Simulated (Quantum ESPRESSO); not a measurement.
# Ba2FeReO6: which magnetic order is lowest, part 2 of 2

A self-consistent run ends on one state, which hangs on the start. Several orders of Ba2FeReO6 are started in Quantum ESPRESSO and their energies compared.

Quantum ESPRESSO 7.5; PBEsol; plane waves with GBRV 1.5 PBEsol potentials, no spin-orbit coupling.

So far, absolute magnetization (μB): step 2 (run 1 (ferro ++)) 5.08.

## Step 3: Start 2: ferri +−

File pw.in:

```
&CONTROL
  calculation = 'scf'
  prefix = 'pwscf'
  outdir = './tmp'
  pseudo_dir = './pseudo'
  disk_io = 'nowf'
/
&SYSTEM
  ibrav = 0
  nat = 10
  ntyp = 4
  ecutwfc = 40
  ecutrho = 280
  nbnd = 58
  occupations = 'smearing'
  smearing = 'fd'
  degauss = 0.00367493
  nspin = 2
  starting_magnetization(1) = 0
  starting_magnetization(2) = 0.25
  starting_magnetization(3) = -0.1333
  starting_magnetization(4) = 0
/
&ELECTRONS
  conv_thr = 2d-08
  electron_maxstep = 150
  mixing_beta = 0.3
/
ATOMIC_SPECIES
Ba    137.3270 ba_pbesol_v1.uspp.F.UPF
Fe     55.8450 fe_pbesol_v1.5.uspp.F.UPF
Re    186.2070 re_pbesol_v1.2.uspp.F.UPF
O      15.9990 o_pbesol_v1.2.uspp.F.UPF
CELL_PARAMETERS angstrom
   0.0000000000    4.0796711311    4.0796711311
   4.0796711311    0.0000000000    4.0796711311
   4.0796711311    4.0796711311    0.0000000000
ATOMIC_POSITIONS crystal
Ba      0.2500000000    0.2500000000    0.2500000000
Ba      0.7500000000    0.7500000000    0.7500000000
Fe      0.0000000000    0.0000000000    0.0000000000
Re      0.5000000000    0.5000000000    0.5000000000
O       0.7431390000    0.2568610000    0.7431390000
O       0.2568610000    0.7431390000    0.2568610000
O       0.2568610000    0.7431390000    0.7431390000
O       0.2568610000    0.2568610000    0.7431390000
O       0.7431390000    0.2568610000    0.2568610000
O       0.7431390000    0.7431390000    0.2568610000
K_POINTS automatic
4 4 4 0 0 0
```

The run is started by

```
$ OMP_NUM_THREADS=1 mpirun -n 4 pw.x -nk 4 -in pw.in > pw.out
```

Log:

```text
[banner, memory and clock lines left out]
Program PWSCF v.7.5 starts

     Message from routine setup:
     using ibrav=0 with symmetry is DISCOURAGED, use correct ibrav instead

     bravais-lattice index     =            0
     lattice parameter (alat)  =      10.9028  a.u.
     unit-cell volume          =     916.4358 (a.u.)^3
     number of atoms/cell      =           10
     number of atomic types    =            4
     number of electrons       =        87.00
     number of Kohn-Sham states=           58
     kinetic-energy cutoff     =      40.0000  Ry
     charge density cutoff     =     280.0000  Ry
     scf convergence threshold =      2.0E-08
     mixing beta               =       0.3000
     number of iterations used =            8  plain     mixing
     Exchange-correlation= SLA  PW   PSX  PSC
                           (   1   4  10   8   0   0   0)

     celldm(1)=  10.902824  celldm(2)=   0.000000  celldm(3)=   0.000000
     celldm(4)=   0.000000  celldm(5)=   0.000000  celldm(6)=   0.000000

     crystal axes: (cart. coord. in units of alat)
               a(1) = (   0.000000   0.707107   0.707107 )
               a(2) = (   0.707107   0.000000   0.707107 )
               a(3) = (   0.707107   0.707107   0.000000 )

     reciprocal axes: (cart. coord. in units 2 pi/alat)
               b(1) = ( -0.707107  0.707107  0.707107 )
               b(2) = (  0.707107 -0.707107  0.707107 )
               b(3) = (  0.707107  0.707107 -0.707107 )

     PseudoPot. # 1 for Ba read from file:
     ba_pbesol_v1.uspp.F.UPF
     Pseudo is Ultrasoft + core correction, Zval = 10.0

     PseudoPot. # 2 for Fe read from file:
     fe_pbesol_v1.5.uspp.F.UPF
     Pseudo is Ultrasoft + core correction, Zval = 16.0

     PseudoPot. # 3 for Re read from file:
     re_pbesol_v1.2.uspp.F.UPF
     Pseudo is Ultrasoft + core correction, Zval = 15.0

     PseudoPot. # 4 for O  read from file:
     o_pbesol_v1.2.uspp.F.UPF
     Pseudo is Ultrasoft + core correction, Zval =  6.0

     atomic species   valence    mass     pseudopotential
     Ba               10.00   137.32700     Ba( 1.00)
     Fe               16.00    55.84500     Fe( 1.00)
     Re               15.00   186.20700     Re( 1.00)
     O                 6.00    15.99900     O ( 1.00)

     Starting magnetic structure
     atomic species   magnetization
     Ba              0.000
     Fe              0.250
     Re             -0.133
     O               0.000

     48 Sym. Ops., with inversion, found

   Cartesian axes

     site n.     atom                  positions (alat units)
         1        Ba     tau(   1) = (   0.3535534   0.3535534   0.3535534  )
         2        Ba     tau(   2) = (   1.0606602   1.0606602   1.0606602  )
         3        Fe     tau(   3) = (   0.0000000   0.0000000   0.0000000  )
         4        Re     tau(   4) = (   0.7071068   0.7071068   0.7071068  )
         5        O      tau(   5) = (   0.7071068   1.0509573   0.7071068  )
         6        O      tau(   6) = (   0.7071068   0.3632563   0.7071068  )
         7        O      tau(   7) = (   1.0509573   0.7071068   0.7071068  )
         8        O      tau(   8) = (   0.7071068   0.7071068   0.3632563  )
         9        O      tau(   9) = (   0.3632563   0.7071068   0.7071068  )
        10        O      tau(  10) = (   0.7071068   0.7071068   1.0509573  )

     number of k points=     8  Fermi-Dirac smearing, width (Ry)=  0.0037
                       cart. coord. in units 2pi/alat
        k(    1) = (   0.0000000   0.0000000   0.0000000), wk =   0.0156250
        k(    2) = (   0.1767767   0.1767767  -0.1767767), wk =   0.1250000
        k(    3) = (  -0.3535534  -0.3535534   0.3535534), wk =   0.0625000
        k(    4) = (   0.3535534   0.0000000   0.0000000), wk =   0.0937500
        k(    5) = (  -0.1767767  -0.5303301   0.5303301), wk =   0.3750000
        k(    6) = (   0.0000000  -0.3535534   0.3535534), wk =   0.1875000
        k(    7) = (  -0.7071068   0.0000000   0.0000000), wk =   0.0468750
        k(    8) = (  -0.7071068   0.3535534   0.0000000), wk =   0.0937500

     Dense  grid:    72377 G-vectors     FFT dimensions: (  60,  60,  60)

     Smooth grid:    31139 G-vectors     FFT dimensions: (  45,  45,  45)

     Check: negative core charge=   -0.000011
     Generating pointlists ...
     new r_m :   0.2063 (alat units)  2.2491 (a.u.) for type    1
     new r_m :   0.1498 (alat units)  1.6337 (a.u.) for type    2
     new r_m :   0.1418 (alat units)  1.5464 (a.u.) for type    3
     new r_m :   0.1418 (alat units)  1.5464 (a.u.) for type    4

     Initial potential from superposition of free atoms

     starting charge      85.4723, renormalised to      87.0000

     negative rho (up, down):  1.565E-01 1.748E-01
     Starting wfcs are   76 randomized atomic wfcs

     Self-consistent Calculation

     iteration #  1     ecut=    40.00 Ry     beta= 0.30
     Davidson diagonalization with overlap
     ethr =  1.00E-02,  avg # of iterations =  2.0

     negative rho (up, down):  1.633E-01 1.761E-01

     total energy              =    -773.12380798 Ry
     estimated scf accuracy    <       6.06814380 Ry

     total magnetization       =     3.00 Bohr mag/cell
     absolute magnetization    =     3.20 Bohr mag/cell

     iteration #  2     ecut=    40.00 Ry     beta= 0.30
     Davidson diagonalization with overlap
     ethr =  6.97E-03,  avg # of iterations =  3.6

     negative rho (up, down):  1.601E-01 1.715E-01

     total energy              =    -772.55042582 Ry
     estimated scf accuracy    <      32.26604337 Ry

     total magnetization       =    -0.08 Bohr mag/cell
     absolute magnetization    =     0.56 Bohr mag/cell

     [... further iterations left out ...]

     iteration # 14     ecut=    40.00 Ry     beta= 0.30
     Davidson diagonalization with overlap
     ethr =  3.83E-10,  avg # of iterations =  3.9

     negative rho (up, down):  1.705E-01 1.538E-01

     total energy              =    -775.01058951 Ry
     estimated scf accuracy    <       0.00000668 Ry

     total magnetization       =     3.00 Bohr mag/cell
     absolute magnetization    =     5.08 Bohr mag/cell

     iteration # 15     ecut=    40.00 Ry     beta= 0.30
     Davidson diagonalization with overlap
     ethr =  3.83E-10,  avg # of iterations =  2.5

     negative rho (up, down):  1.705E-01 1.538E-01

     Magnetic moment per site  (integrated on atomic sphere of radius R)
     atom   1 (R=0.206)  charge=  6.9660  magn= -0.0087
     atom   2 (R=0.206)  charge=  6.9660  magn= -0.0087
     atom   3 (R=0.150)  charge= 13.3258  magn=  3.5334
     atom   4 (R=0.142)  charge=  9.5224  magn= -0.5442
     atom   5 (R=0.142)  charge=  5.4113  magn=  0.0394
     atom   6 (R=0.142)  charge=  5.4113  magn=  0.0394
     atom   7 (R=0.142)  charge=  5.4113  magn=  0.0394
     atom   8 (R=0.142)  charge=  5.4113  magn=  0.0394
     atom   9 (R=0.142)  charge=  5.4113  magn=  0.0394
     atom  10 (R=0.142)  charge=  5.4113  magn=  0.0394

     End of self-consistent calculation

     [... lines left out ...]
     the Fermi energy is    12.3871 ev

!    total energy              =    -775.01058988 Ry
     estimated scf accuracy    <       0.00000001 Ry
     smearing contrib. (-TS)   =      -0.00105681 Ry
     internal energy E=F+TS    =    -775.00953306 Ry

     The total energy is F=E-TS. E is the sum of the following terms:
     one-electron contribution =    -299.48788046 Ry
     hartree contribution      =     199.19384917 Ry
     xc contribution           =    -179.53687124 Ry
     ewald contribution        =    -495.17863053 Ry

     total magnetization       =     3.00 Bohr mag/cell
     absolute magnetization    =     5.08 Bohr mag/cell

     convergence has been achieved in  15 iterations
```

Elapsed: 47 s, on 4 MPI ranks of Intel Xeon Platinum 8488C (Sapphire Rapids), shared host; peak memory 1.2 GiB.

Spin moment in the atom's sphere by atom:

| atom | spin moment in the atom's sphere (μB) |
| --- | --- |
| Ba1 | -0.01 |
| Ba2 | -0.01 |
| Fe3 | 3.53 |
| Re4 | -0.54 |
| O5 | 0.04 |
| O6 | 0.04 |
| O7 | 0.04 |
| O8 | 0.04 |
| O9 | 0.04 |
| O10 | 0.04 |

Numbers from this step:

```yaml
smearing_term_ts: 0.01438 eV
magnetization: 3.002 μB
absolute_magnetization: 5.082 μB
final_state: ferrimagnetic
```

## Step 4: The states side by side

An order is kept where moments of 0.15 μB or more survive with the typed signs; meshes match where a doubled cell samples the same k points as the first cell.

Ferrimagnetic means that a moment over 0.15 μB on a transition or rare-earth metal, induced ones included, opposes the net moment. Orders:

```
   start    final state  typed order kept  energy over the lowest (meV a seeded atom)  largest site moment (μB)  net moment (μB a cell of the first run)  mesh matched  CPU time (s)
ferro ++  ferrimagnetic                no                                           0                     3.533                                    3.002           yes         210.9
ferri +-  ferrimagnetic               yes                                           0                     3.533                                    3.002           yes         184.8
```

## Step 5: Outcome

```
lowest state found  : ferrimagnetic (from ferro ++ and ferri +-)
largest site moment : 3.53 μB
```

**Reading.** 1 start left the typed signs, so such an energy belongs to the state reached, not the one typed. Only these 2 starts were compared; other wavevectors, canted and longer-period orders were not. No Hubbard term acts here. In such compounds local and semilocal functionals without one often delocalise the d electrons, and can shrink or lose moments and miss the size, sign and order of the couplings. The smearing term is large for its width, so states at the Fermi level are partly filled: at this level the cell is a metal or has a gap of a few widths at most.

[Logs and program files are shortened in this print: banners, set-up blocks, solver, clock and traceback lines can be left out without a mark of their own.]

[Logs are printed without paths, hosts, clocks, repeated set-up lines and the standing remarks that a program may print on its own settings, such as how far it seeks lower states.]

[Hosts, paths, dates, database ids (printed as entryN), source tags and the programs' standing remarks are cut or masked in the printed files.]

[Where a cell is said to come from a database of computed structures, the database is the Materials Project.]
